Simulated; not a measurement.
**InS (Pnnm): the dielectric response by several routes**

Aim: the electronic dielectric constant of InS (Pnnm) by perturbation theory, a sum over states and the RPA step of G0W0.

Program: an electronic-structure code. Level of theory: linear response on LDA, plane waves, PAW. Results are calculated unless marked as measured.

Report form: the programs' logs are mostly left out.

The database entry behind the starting cell differs from later determinations by our own check (old, unrefined inner coordinates), so it need not match the best structure at ambient conditions.

## 1. The starting structure

The structure is orthorhombic, space group Pnnm (No. 58). The conventional cell has a = 4.443 Å, b = 10.642 Å, c = 3.940 Å, α = 90.00°, β = 90.00°, γ = 90.00°. Nearest to In lie 3 S at 2.56 to 2.58 Å and 1 In at 2.80 Å. Nearest to S lie 3 In at 2.56 to 2.58 Å. Farther neighbours and most contacts between anions are not listed.

The cell and positions come from the Crystallography Open Database and are kept as given unless a step says otherwise. The default PAW set here is soft_2. Its files were made with PBE.

## 2. Response to a homogeneous field

The response to a uniform field gives ε∞, a yardstick for the screening that GW builds on its mesh.

This step: dielectric response by perturbation theory, LDA, plane waves, PAW.

input.yaml

```yaml
crystal:
  lattice:
    - [4.443, 0.0, 0.0]
    - [0.0, 10.642, 0.0]
    - [0.0, 0.0, 3.94]
  atoms:
    - { symbol: In, position: [0.125, 0.121, 0.0] }
    - { symbol: In, position: [0.875, 0.879, 0.0] }
    - { symbol: In, position: [0.625, 0.379, 0.5] }
    - { symbol: In, position: [0.375, 0.621, 0.5] }
    - { symbol: S, position: [0.995, 0.355, 0.0] }
    - { symbol: S, position: [0.005, 0.645, 0.0] }
    - { symbol: S, position: [0.495, 0.145, 0.5] }
    - { symbol: S, position: [0.505, 0.855, 0.5] }
kpoints:
  mp_grid: { grid: [6, 2, 6] }
hamiltonian:
  xc: lda
scf:
  occupations: { method: fixed }
dielectric: {}
```

Command:

```
$ dft run input.yaml --threads 3 --pin off --max-ram 92160MiB --backend cuda --events-out ev --progress --plain --runs-dir out --devices 1 --max-vram 13GiB  # rebuilt from the run's record
```

Wall time 59 s (1 × NVIDIA H100 80GB HBM3 (shared by 6 runs) with 3 threads of AMD EPYC 7R13 (Zen 3), shared host); peak memory 4.8 GiB.

This step gave:

| Quantity | Value |
| --- | --- |
| stated error of ε∞ | 0.12 |

One over ε∞ averages 0.09, well under the quarter of exact exchange in PBE0, which by this rule of thumb may open the gap too far.

High-frequency dielectric tensor:

```
 9.69  0.00  0.00
 0.00 15.25  0.00
 0.00  0.00  9.69
```

Born effective charge (e), principal values of the symmetric part by kind of site:

```
atom  atoms with these values    low  middle   high   mean
 In1                        4   2.57    2.91   2.95   2.81
  S5                        4  -3.34   -2.95  -2.15  -2.81
```

In full for S5:

```
-2.58  0.63  0.00
 0.52 -2.90  0.00
 0.00  0.00 -2.95
```

## 3. Independent-particle spectrum

The independent-particle spectrum shows where the oscillator strength lies, before excitons and local fields.

This step: independent-particle optics on LDA, plane waves, PAW.

input.yaml: that of step 2 with these lines changed.

```diff
@@ -20,2 +20,4 @@
   occupations: { method: fixed }
-dielectric: {}
+  n_extra_bands: 127
+output:
+  optics: { e_range: [0, 25], de: 0.1, sigma: 0.2 }
```

The job ended after 73 s (1 × NVIDIA H100 80GB HBM3 (shared by 6 runs) with 3 threads; peak memory 2.8 GiB; 2.2 min of CPU time).

Numbers from this step:

```yaml
eps_infinity_without_local_fields_xx_yy_zz: 10.88, 16.15, 10.39
electrons_in_the_f_sum_xx_yy_zz: 63.54, 63.20, 63.36
bands_in_the_explicit_sum_the_static_value_is_completed_to_all_bands: 165
```

The sum gives ε∞ = 10.88, 16.15 and 10.39 without local fields.

Independent particles, no local fields, Gaussian width 0.2 eV. ε₂ against photon energy; read off at these points:

```
photon energy (eV)       xx      yy      zz
               0.0        0       0       0
               1.0  0.00877  0.0941  7.0e-4
               2.0     6.24    17.9    1.99
               2.5     6.86    26.1    7.27
               3.0     11.2    24.1    11.0
               3.8     13.2    8.38    16.4
               4.0     12.8    7.41    15.6
               4.3     14.0    6.36    13.5
               5.0     9.95    6.72    10.1
               6.0     6.92    6.92    8.90
               7.0     5.25    5.14    5.73
               8.0     2.91    2.93    2.94
               9.0     2.44    2.03    2.75
              10.0     2.67    1.78    1.93
              11.0     1.54    1.60    1.26
              12.0     1.02    1.08   0.857
              13.0    0.786   0.641   0.640
              14.0    0.572   0.478   0.552
              15.0    0.472   0.425   0.483
              16.0    0.508   0.474   0.472
              17.0    0.496   0.499   0.372
              18.0    0.502   0.673   0.569
              19.0    0.431   0.357   0.353
              20.0    0.461   0.360   0.447
              21.0    0.245   0.252   0.248
              22.0    0.212   0.235   0.198
              23.0    0.221   0.232   0.256
              24.0    0.287   0.244   0.271
              25.0    0.264   0.267   0.273
```

The loss function has structure finer than the step of the table below, so its rows give means over 1 eV, whole bins alone (the curve runs from 0 to 25 eV). Peaks (eV: height): xx 15.2: 2.23, 20.2: 1.58; yy 15.1: 2.33, 18.5: 1.77; zz 15.3: 2.34, 18.6: 1.56, 20.2: 1.44.

Independent particles, no local fields, Gaussian width 0.2 eV. Loss function against photon energy; means over each step:

```
photon energy (eV)       xx       yy       zz
                 1  0.00165  0.00233   1.9e-4
                 2   0.0252   0.0201  0.00958
                 3   0.0391   0.0412   0.0339
                 4   0.0651    0.111   0.0612
                 5   0.0979    0.160   0.0955
                 6    0.137    0.143    0.111
                 7    0.154    0.145    0.123
                 8    0.232    0.226    0.201
                 9    0.332    0.327    0.269
                10    0.327    0.405    0.300
                11    0.374    0.448    0.383
                12    0.600    0.537    0.630
                13    0.920    0.935    0.994
                14     1.43     1.76     1.67
                15     2.10     2.22     2.11
                16     1.81     1.73     1.98
                17     1.42     1.28     1.47
                18     1.33     1.32     1.23
                19     1.19     1.44     1.27
                20     1.37     1.26     1.26
                21    0.990    0.887    0.964
                22    0.574    0.600    0.560
                23    0.459    0.513    0.479
                24    0.509    0.443    0.502
```

## 4. RPA screening from the G0W0 run

G0W0 replaces the xc potential by the self-energy, built once from these orbitals. Only a window of levels is corrected, while the sums run over the empty bands that the input names.

This step: G0W0 on LDA, plane waves, PAW.

input.yaml, the sections that differ from step 3:

```yaml
kpoints:
  mp_grid: { grid: [4, 2, 4] }
scf:
  occupations: { method: fixed }
gw:
  n_empty_bands: 1021
  ecut_chi: 180.0
  qp_bands: [v2, c2]
  qp_kpoints: band_edges
  screening: { model: contour_deformation }
# crystal, hamiltonian: as in step 3
# output: removed
```

Wall time 59 s (1 × NVIDIA H100 80GB HBM3 (shared by 6 runs) with 3 threads); peak memory 5 GiB; 1.7 min of CPU time.

This step gave:

* bands summed: 1059
* RPA ε∞ on this mesh (eigenvalues): 9.066, 9.348, 16.19
* plane waves in the screening matrix: 1043
* G0W0 gap on the mesh: 1.677 eV
* k of the valence top: -0.5, -0.5, 0
* k of the conduction bottom: 0, -0.5, 0
* starting gap on the mesh: 1.026 eV
* least direct G0W0 gap on the computed points: 2.507 eV

The gap on the mesh goes from 1.03 eV to 1.68 eV, a correction of +0.65 eV, though a band edge has moved to another state.

Mean over the mesh in bins of 0.25 1/Å. Table of static inverse dielectric function, diagonal by length of q+G:

length of q+G (Å⁻¹), static inverse dielectric function, diagonal and a bar from the least value:
```
     0.32      0.120 
     0.53      0.180 ##
     0.80      0.252 #####
     1.01      0.320 #######
     1.24      0.388 #########
     1.49      0.462 ############
     1.76      0.534 ##############
     2.00      0.599 #################
     2.24      0.656 ###################
     2.50      0.712 ####################
     2.76      0.757 ######################
     3.00      0.793 #######################
     3.26      0.826 ########################
     3.51      0.854 #########################
     3.75      0.878 ##########################
     4.00      0.899 ###########################
     4.25      0.916 ############################
     4.51      0.931 ############################
     4.76      0.943 ############################
     5.00      0.952 #############################
     5.25      0.960 #############################
     5.50      0.967 #############################
     5.75      0.973 #############################
     6.00      0.978 ##############################
     6.25      0.982 ##############################
     6.50      0.985 ##############################
     6.75      0.988 ##############################
```

## 5. The values together

Times are wall times on 1 × NVIDIA H100 80GB HBM3 (shared by 6 runs) with 3 threads of AMD EPYC 7R13 (Zen 3), shared host, good to a factor of about two.

```
                                          method                            mesh  ε∞, low  middle   high   mean  time
perturbation theory (local fields and xc kernel)  6×2×6 (response on 864 points)     9.69    9.69  15.25  11.54  59 s
               sum over states (no local fields)                           6×2×6    10.39   10.88  16.15  12.47  73 s
           RPA with local fields, on the GW mesh                           4×2×4     9.07    9.35  16.19  11.53  59 s
```

## 6. What came out

```yaml
perturbation_theory_local_fields_and_xc_kernel: 9.69, 9.69, 15.25
sum_over_states_no_local_fields: 10.39, 10.88, 16.15
rpa_with_local_fields_on_the_gw_mesh: 9.07, 9.35, 16.19
```

Mean Born effective charge: In1 2.81, S5 -2.81 e. The ε₂ (xx) has its highest peak at 4.3 eV. The most distinct maxima of the loss function (xx) lie at 15.2 and 20.2 eV, the highest at 15.2 eV. The sum without local fields gives 12.47 in the mean against 11.54 by perturbation theory; local fields lower ε∞ and the xc kernel gives part of it back, though the sum also carries the error of its own mesh. The RPA values on the 4×2×4 mesh average 1.00 times those of perturbation theory (means 11.53 and 11.54, which can hide unlike anisotropies). Without the xc kernel RPA should lie a little lower; here the means agree. LDA usually puts the gap too low, which tends to raise ε∞. Ions are clamped, so the lattice part of the static constant is not in these numbers.

[Paths, hosts, dates, memory and timing lines, banners, echoed tables and standing remarks are left out of the program output.]

[Logs are printed without paths, hosts, clocks, repeated set-up lines and the standing remarks that a program may print on its own settings, such as how far it seeks lower states.]

[Runs of the session that timed out or met a known fault of the program may be left out.]

[Cells called generated may have been cut or substituted from an entry of the Crystallography Open Database or the Materials Project.]

[Hosts, paths, dates, database ids (printed as entryN), source tags and the programs' standing remarks are cut or masked in the printed files.]
